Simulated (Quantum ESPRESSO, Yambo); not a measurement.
# Excitons of TlBr (Pm-3m): kernels and approximations, part 2 of 3

Wanted: excitons and ε₂ of TlBr (Pm-3m), with cost.

Quantum ESPRESSO 7.5 and Yambo 5.3.0; PBE and many-body steps on it, plane waves. Known limits of the many-body steps: not at the basis limit; no spin-orbit coupling; coarse k mesh; bindings not settled in the k mesh.

So far. Step 4 (Screening and self-energy, 4×4×4 mesh, 162 bands …): The gap on the mesh goes from 1.86 eV to 3.45 eV, a correction of +1.59 eV. Step 5 (Excitons): The lowest state lies at 3.126 eV, 0.328 eV under the direct gap.

## 6. Levels from G0W0

This step: Bethe-Salpeter equation on PBE with G0W0 levels, plane waves, norm-conserving pseudopotentials.

File bse4.in:

```
optics
bss
bse
em1s
dipoles
rim_cut
RandQpts= 1000000
RandGvec= 1 RL
Chimod= "HARTREE"
BSKmod= "SEX"
BSEmod= "resonant"
BSSmod= "d"
BSENGexx= 30 Ry
BSENGBlk= 6 Ry
% BSEQptR
 1 | 1 |
%
% BSEBands
 17 | 25 |
%
% BEnRange
 0 | 7 | eV
%
% BDmRange
 0.1 | 0.1 | eV
%
BEnSteps= 141
% BLongDir
 1 | 0 | 0 |
%
% BndsRnXs
 1 | 85 |
%
NGsBlkXs= 6 Ry
% LongDrXs
 1 | 1 | 1 |
%
KfnQPdb= "E < ./gw1/ndb.QP"
WRbsWF
```

Run with:

```bash
> OMP_NUM_THREADS=1 mpirun -n 8 yambo -F bse4.in -J bse4,bse3_W -C bse4 > bse4.log
```

What it wrote:

```text
 Yambo, version 5.3.0

 [02] CORE Variables Setup
 =========================

  [... cell, symmetries and grids as in the set-up ...]

  [02.05] Energies & Occupations
  ==============================

  [X] === General ===
  [X] Electronic Temperature                        :  0.000000  0.000000 [eV K]
  [X] Bosonic    Temperature                        :  0.000000  0.000000 [eV K]
  [X] Finite Temperature mode                       : no
  [X] El. density                                   :  0.60275E+24 [cm-3]
  [X] Fermi Level                                   :  7.529347 [eV]

  [X] === Gaps and Widths ===
  [X] Conduction Band Min                           :  1.864470 [eV]
  [X] Valence Band Max                              :  0.000000 [eV]
  [X] Filled Bands                                  :  19
  [X] Empty Bands                                   :   20  162
  [X] Direct Gap                                    :  1.864470 [eV]
  [X] Direct Gap localized at k                     :  3
  [X] Indirect Gap                                  :  1.864470 [eV]
  [X] Indirect Gap between kpts                     :  3  3
  [X] Last valence band width                       :  1.916832 [eV]
  [X] 1st conduction band width                     :  5.155642 [eV]

 [03] Transferred momenta grid and indexing
 ==========================================

 IBZ Q-points                                      :  10
 BZ  Q-points                                      :   64

 K/Q-points units:
 rlu = crystal or reduced units; cc = cartesian coordinates; iku = interal k-units

 Q [ 1]         [rlu]:  0.000000  0.000000  0.000000
 Q [ 2]         [rlu]:  0.000000  0.000000  0.250000
 Q [ 3]         [rlu]:  0.000000  0.000000 -0.500000
[...]
[K+QP] === Gaps and Widths ===
  [K+QP] Conduction Band Min                        :  3.454181 [eV]
  [K+QP] Valence Band Max                           :  0.000000 [eV]
  [K+QP] Filled Bands                               :  19
  [K+QP] Empty Bands                                :   20  162
  [K+QP] Direct Gap                                 :  3.454181 [eV]
  [K+QP] Direct Gap localized at k                  :  3
  [K+QP] Indirect Gap                               :  3.454181 [eV]
  [K+QP] Indirect Gap between kpts                  :  3  3
  [K+QP] Last valence band width                    :  2.218848 [eV]
  [K+QP] 1st conduction band width                  :  5.293802 [eV]

  [coarse-grid] Minimum Bare Gap        [ev]:  1.864470
  [coarse-grid] Minimum Gap Correction  [ev]:  1.589712

  Eqp @ K [ 1]
  -125.7581  -70.8635  -70.8635  -70.8635  -59.7690  -59.7690  -59.7690  -59.7687
  -59.76867 -14.03477 -10.40605 -10.40605 -10.23015 -10.23015 -10.23015  -4.94753
  -1.598948 -1.598526 -1.598656  8.747983  8.747981  9.184731  9.184753  9.184808
[...]
Eqp @ K [ 2]
[...]
Eqp @ K [ 3]
[...]
Eqp @ K [ 8]
[...]
Eqp @ K [ 9]
[...]
14.13123  17.56308  18.17133  18.17133  18.62303  18.62303  18.62303  21.53210
   21.53210  21.53210  22.89360  22.89360  22.89360  23.97106  23.97106  23.97106

 [06] Dipoles
 ============

  [06.01] Setup: observables and procedures
  =========================================

  [WARNING] [r,Vnl^pseudo] included in position and velocity dipoles.

  [WARNING] In case H contains other non local terms, these are neglected

 [07] Static Dielectric Matrix
 =============================

    [08.01.05.02] Main kernel loop
    ==============================

    [08.01.05.03] Wave-Function Phases
    ==================================

    [BSE] WF phases found       :  39.88426 [o/o]

   [08.01.06] BSE solver(s) @q1
   ============================

   [SLK-Digonalization]  Pools        :  2
   [SLK-Digonalization]  BLACS grid   :  2  2

   [08.01.07] Diago Solver @q1
   ===========================

 [11] Game Over & Game summary
```

Numbers from this step:

* transitions in the window: 1152
* direct gap of the transition levels: 3.454 eV
* lowest state: 3.126 eV
* first strong exciton (over a fiftieth of the strongest listed): 3.126 eV
* binding of the lowest state below the direct gap: 0.3278 eV
* Coulomb term of one mesh cell: 0.3925 eV

The binding is 0.84 times the screened Coulomb term of one mesh cell (0.39 eV), so it is not shown settled.

The lowest state lies at 3.126 eV, 0.328 eV under the direct gap.

The program warns that the window of bands cuts a degenerate level, which breaks the symmetry of states and spectrum.

## 7. Triplet (no exchange term)

This step: Bethe-Salpeter equation on PBE with a scissors shift, plane waves, norm-conserving pseudopotentials.

bse5.in, as its differences from bse4.in of step 6:

```diff
@@ -12,3 +12,3 @@
 BSSmod= "d"
-BSENGexx= 30 Ry
+BSENGexx= 1 RL
 BSENGBlk= 6 Ry
@@ -37,3 +37,5 @@
 %
-KfnQPdb= "E < ./gw1/ndb.QP"
+% KfnQP_E
+ 1.59 | 1.0 | 1.0 |
+%
 WRbsWF
```

Run with:

```bash
> OMP_NUM_THREADS=1 mpirun -n 8 yambo -F bse5.in -J bse5,bse3_W -C bse5 > bse5.log
```

What it wrote:

```text
 Yambo, version 5.3.0

 [02] CORE Variables Setup
 =========================

  [... cell, symmetries and grids as in the set-up ...]

  [02.05] Energies & Occupations
  ==============================

  [X] === General ===
  [X] Electronic Temperature                        :  0.000000  0.000000 [eV K]
  [X] Bosonic    Temperature                        :  0.000000  0.000000 [eV K]
  [X] Finite Temperature mode                       : no
  [X] El. density                                   :  0.60275E+24 [cm-3]
  [X] Fermi Level                                   :  7.529347 [eV]

  [X] === Gaps and Widths ===
  [X] Conduction Band Min                           :  1.864470 [eV]
  [X] Valence Band Max                              :  0.000000 [eV]
  [X] Filled Bands                                  :  19
  [X] Empty Bands                                   :   20  162
  [X] Direct Gap                                    :  1.864470 [eV]
  [X] Direct Gap localized at k                     :  3
  [X] Indirect Gap                                  :  1.864470 [eV]
  [X] Indirect Gap between kpts                     :  3  3
  [X] Last valence band width                       :  1.916832 [eV]
  [X] 1st conduction band width                     :  5.155642 [eV]

 [03] Transferred momenta grid and indexing
 ==========================================

 IBZ Q-points                                      :  10
 BZ  Q-points                                      :   64

 K/Q-points units:
 rlu = crystal or reduced units; cc = cartesian coordinates; iku = interal k-units

 Q [ 1]         [rlu]:  0.000000  0.000000  0.000000
 Q [ 2]         [rlu]:  0.000000  0.000000  0.250000
 Q [ 3]         [rlu]:  0.000000  0.000000 -0.500000
[...]
[K+QP] === Gaps and Widths ===
  [K+QP] Conduction Band Min                        :  3.454470 [eV]
  [K+QP] Valence Band Max                           :  0.000000 [eV]
  [K+QP] Filled Bands                               :  19
  [K+QP] Empty Bands                                :   20  162
  [K+QP] Direct Gap                                 :  3.454470 [eV]
  [K+QP] Direct Gap localized at k                  :  3
  [K+QP] Indirect Gap                               :  3.454470 [eV]
  [K+QP] Indirect Gap between kpts                  :  3  3
  [K+QP] Last valence band width                    :  1.916832 [eV]
  [K+QP] 1st conduction band width                  :  5.155642 [eV]

  [coarse-grid] Minimum Bare Gap        [ev]:  1.864470
  [coarse-grid] Minimum Gap Correction  [ev]:  1.590000

  Eqp @ K [ 1]
  -125.4588  -70.5642  -70.5642  -70.5642  -59.4697  -59.4697  -59.4697  -59.4694
  -59.46942 -13.73551 -10.10680 -10.10680  -9.93090  -9.93090  -9.93090  -4.64828
  -1.299693 -1.299693 -1.299693  8.610112  8.610112  8.820828  8.820828  8.820828
[...]
Eqp @ K [ 2]
[...]
Eqp @ K [ 3]
[...]
Eqp @ K [ 8]
[...]
Eqp @ K [ 9]
[...]
14.40216  17.83402  18.44227  18.44227  18.89397  18.89397  18.89397  21.80304
   21.80304  21.80304  23.16453  23.16453  23.16453  24.24200  24.24200  24.24200

 [06] Dipoles
 ============

  [06.01] Setup: observables and procedures
  =========================================

  [WARNING] [r,Vnl^pseudo] included in position and velocity dipoles.

  [WARNING] In case H contains other non local terms, these are neglected

 [07] Static Dielectric Matrix
 =============================

    [08.01.05.02] Main kernel loop
    ==============================

    [08.01.05.03] Wave-Function Phases
    ==================================

    [BSE] WF phases found       :  39.88426 [o/o]

   [08.01.06] BSE solver(s) @q1
   ============================

   [SLK-Digonalization]  Pools        :  2
   [SLK-Digonalization]  BLACS grid   :  2  2

   [08.01.07] Diago Solver @q1
   ===========================

 [11] Game Over & Game summary
```

The lowest triplet lies at 3.105 eV; without spin-orbit coupling triplets are dark, so no spectrum is read.

The program warns that the window of bands cuts a degenerate level, which breaks the symmetry of states and spectrum.

## 8. Beyond Tamm-Dancoff

bse6.in, as its differences from bse5.in of step 7:

```diff
@@ -10,5 +10,5 @@
 BSKmod= "SEX"
-BSEmod= "resonant"
+BSEmod= "coupling"
 BSSmod= "d"
-BSENGexx= 1 RL
+BSENGexx= 30 Ry
 BSENGBlk= 6 Ry
```

Run with:

```bash
> OMP_NUM_THREADS=1 mpirun -n 8 yambo -F bse6.in -J bse6,bse3_W -C bse6 > bse6.log
```

What it wrote:

```text
 Yambo, version 5.3.0

 [02] CORE Variables Setup
 =========================

  [... cell, symmetries and grids as in the set-up ...]

  [02.05] Energies & Occupations
  ==============================

  [X] === General ===
  [X] Electronic Temperature                        :  0.000000  0.000000 [eV K]
  [X] Bosonic    Temperature                        :  0.000000  0.000000 [eV K]
  [X] Finite Temperature mode                       : no
  [X] El. density                                   :  0.60275E+24 [cm-3]
[...]
[WARNING] In case H contains other non local terms, these are neglected

 [07] Static Dielectric Matrix
 =============================

    [08.01.05.02] Main kernel loop
    ==============================

    [08.01.05.03] Wave-Function Phases
    ==================================

    [BSE] WF phases found       :  39.88426 [o/o]

   [08.01.06] BSE solver(s) @q1
   ============================

   [SLK-Digonalization]  Pools        :  2
   [SLK-Digonalization]  BLACS grid   :  2  2

   [08.01.07] Diago Solver @q1
   ===========================

   [WARNING] Parallel non-herm diag not yet implemented. Switching to LK

 [11] Game Over & Game summary
```

Numbers from this step:

```
transitions in the window                                      : 1152
direct gap of the transition levels                            : 3.454 eV
lowest state                                                   : 3.125 eV
first strong exciton (over a fiftieth of the strongest listed) : 3.125 eV
binding of the lowest state below the direct gap               : 0.3292 eV
Coulomb term of one mesh cell                                  : 0.3925 eV
```

The binding is 0.84 times the screened Coulomb term of one mesh cell (0.39 eV), so it is not shown settled.

The lowest state lies at 3.125 eV, 0.329 eV under the direct gap.

The ε₂ has structure finer than the step of the table below, so its rows give means over 0.2 eV, whole bins alone (the curve runs from 0 to 7 eV). Peaks (eV: height): BSE 3.15: 9.84, 3.90: 13.6, 5.15: 34.8, 6.00: 19.0; no electron-hole interaction 3.45: 7.96, 4.25: 9.51, 5.60: 19.1, 6.50: 21.3.

Field along x; broadening 0.1 eV; transition window only. Limits: finite bands, cutoff and mesh; no spin-orbit coupling; coarse k mesh; exciton not shown settled in the k mesh. Table of ε₂ by photon energy; means over each step:

```
photon energy (eV)      BSE  no electron-hole interaction
               0.2  0.00808                       0.00528
               0.4   0.0164                        0.0107
               0.6   0.0253                        0.0163
               0.8   0.0350                        0.0224
               1.0   0.0459                        0.0291
               1.2   0.0587                        0.0365
               1.4   0.0743                        0.0452
               1.6   0.0939                        0.0555
               1.8    0.120                        0.0682
               2.0    0.156                        0.0844
               2.2    0.213                         0.106
               2.4    0.310                         0.138
               2.6    0.516                         0.189
               2.8     1.15                         0.282
               3.0     4.86                         0.501
               3.2     6.86                          1.34
               3.4     2.02                          5.65
               3.6     2.14                          3.30
               3.8     7.93                          1.23
               4.0     7.52                          1.82
               4.2     2.00                          6.79
               4.4     1.34                          3.91
               4.6     1.64                          1.19
               4.8     3.21                         0.870
               5.0     12.5                          1.02
               5.2     26.7                          1.74
               5.4     10.1                          5.26
               5.6     5.45                          16.3
               5.8     8.50                          10.2
               6.0     15.8                          6.80
               6.2     7.98                          9.30
               6.4     3.69                          15.7
               6.6     2.30                          17.5
               6.8     3.19                          7.76
```

The program warns that the window of bands cuts a degenerate level, which breaks the symmetry of states and spectrum.

## 9. Finite momentum (q 2)

File bse7.in:

```
optics
bss
bse
em1s
dipoles
rim_cut
RandQpts= 1000000
RandGvec= 1 RL
Chimod= "HARTREE"
BSKmod= "SEX"
BSEmod= "resonant"
BSSmod= "d"
BSENGexx= 30 Ry
BSENGBlk= 6 Ry
% BSEQptR
 2 | 2 |
%
% BSEBands
 17 | 25 |
%
% BEnRange
 0 | 6 | eV
%
% BDmRange
 0.1 | 0.1 | eV
%
BEnSteps= 121
% BLongDir
 1 | 0 | 0 |
%
% BndsRnXs
 1 | 85 |
%
NGsBlkXs= 6 Ry
% LongDrXs
 1 | 1 | 1 |
%
% KfnQP_E
 1.59 | 1.0 | 1.0 |
%
WRbsWF
```

Run with:

```bash
> OMP_NUM_THREADS=1 mpirun -n 8 yambo -F bse7.in -J bse7,bse3_W -C bse7 > bse7.log
```

What it wrote:

```text
 Yambo, version 5.3.0

 [02] CORE Variables Setup
 =========================

  [... cell, symmetries and grids as in the set-up ...]

  [02.05] Energies & Occupations
  ==============================

  [X] === General ===
  [X] Electronic Temperature                        :  0.000000  0.000000 [eV K]
  [X] Bosonic    Temperature                        :  0.000000  0.000000 [eV K]
  [X] Finite Temperature mode                       : no
  [X] El. density                                   :  0.60275E+24 [cm-3]
[...]
=========================================

  [WARNING] [r,Vnl^pseudo] included in position and velocity dipoles.

  [WARNING] In case H contains other non local terms, these are neglected

 [07] Static Dielectric Matrix
 =============================

    [08.01.05.02] Main kernel loop
    ==============================

    [08.01.05.03] Wave-Function Phases
    ==================================

    [BSE] WF phases found       :  39.88426 [o/o]

   [08.01.06] BSE solver(s) @q2
   ============================

   [SLK-Digonalization]  Pools        :  2
   [SLK-Digonalization]  BLACS grid   :  2  2

   [08.01.07] Diago Solver @q2
   ===========================

 [11] Game Over & Game summary
```

This step gave:

```yaml
transitions_in_the_window: 1152
lowest_state: 3.869 eV
first_strong_exciton_over_a_fiftieth_of_the_strongest_listed: 4.038 eV
```

The lowest state lies at 3.869 eV.

The program warns that the window of bands cuts a degenerate level, which breaks the symmetry of states and spectrum.

## 10. Finite momentum (q 3)

bse8.in, as its differences from bse7.in of step 9:

```diff
@@ -15,3 +15,3 @@
 % BSEQptR
- 2 | 2 |
+ 3 | 3 |
 %
```

Run with:

```bash
> OMP_NUM_THREADS=1 mpirun -n 8 yambo -F bse8.in -J bse8,bse3_W -C bse8 > bse8.log
```

What it wrote:

```text
 Yambo, version 5.3.0

 [02] CORE Variables Setup
 =========================

  [... cell, symmetries and grids as in the set-up ...]

  [02.05] Energies & Occupations
  ==============================

  [X] === General ===
  [X] Electronic Temperature                        :  0.000000  0.000000 [eV K]
  [X] Bosonic    Temperature                        :  0.000000  0.000000 [eV K]
  [X] Finite Temperature mode                       : no
  [X] El. density                                   :  0.60275E+24 [cm-3]
[...]
=========================================

  [WARNING] [r,Vnl^pseudo] included in position and velocity dipoles.

  [WARNING] In case H contains other non local terms, these are neglected

 [07] Static Dielectric Matrix
 =============================

    [08.01.05.02] Main kernel loop
    ==============================

    [08.01.05.03] Wave-Function Phases
    ==================================

    [BSE] WF phases found       :  39.88426 [o/o]

   [08.01.06] BSE solver(s) @q3
   ============================

   [SLK-Digonalization]  Pools        :  2
   [SLK-Digonalization]  BLACS grid   :  2  2

   [08.01.07] Diago Solver @q3
   ===========================

 [11] Game Over & Game summary
```

This step gave:

| Property | Result |
| --- | --- |
| transitions in the window | 1152 |
| lowest state | 3.826 eV |
| first strong exciton (over a fiftieth of the strongest listed) | 4.419 eV |

The lowest state lies at 3.826 eV.

The ε₂ has structure finer than the step of the table below, so its rows give means over 0.2 eV, whole bins alone (the curve runs from 0 to 6 eV). Peaks (eV: height): BSE 5.20: 5.63, 5.75: 5.95; no electron-hole interaction 5.60: 2.27, 5.90: 2.26.

Longitudinal response along q; broadening 0.1 eV; transition window only; momentum transfer q number 3. Limits: finite bands, cutoff and mesh; no spin-orbit coupling; coarse k mesh; exciton not shown settled in the k mesh. The ε₂ by photon energy; means over each step:

```
photon energy (eV)     BSE  no electron-hole interaction
               0.2  0.0122                       0.00953
               0.4  0.0131                        0.0101
               0.6  0.0140                        0.0107
               0.8  0.0150                        0.0114
               1.0  0.0161                        0.0121
               1.2  0.0174                        0.0129
               1.4  0.0189                        0.0138
               1.6  0.0205                        0.0148
               1.8  0.0224                        0.0159
               2.0  0.0246                        0.0172
               2.2  0.0272                        0.0186
               2.4  0.0302                        0.0203
               2.6  0.0338                        0.0222
               2.8  0.0381                        0.0244
               3.0  0.0435                        0.0269
               3.2  0.0502                        0.0299
               3.4  0.0587                        0.0336
               3.6  0.0701                        0.0380
               3.8  0.0858                        0.0435
               4.0   0.110                        0.0505
               4.2   0.156                        0.0598
               4.4   0.265                        0.0728
               4.6   0.308                        0.0957
               4.8   0.512                         0.130
               5.0    1.42                         0.165
               5.2    4.69                         0.266
               5.4    3.31                         0.661
               5.6    4.90                          1.90
               5.8    5.07                          1.82
```

The program warns that the window of bands cuts a degenerate level, which breaks the symmetry of states and spectrum.

[end of part 2 of 3]

[Paths, hosts, dates, memory and timing lines, banners, echoed tables and standing remarks are left out of the program output.]

[Logs are printed without paths, hosts, clocks, repeated set-up lines and the standing remarks that a program may print on its own settings, such as how far it seeks lower states.]

[Runs of the session that timed out or met a known fault of the program may be left out.]

[Hosts, paths, dates, database ids (printed as entryN), source tags and the programs' standing remarks are cut or masked in the printed files.]
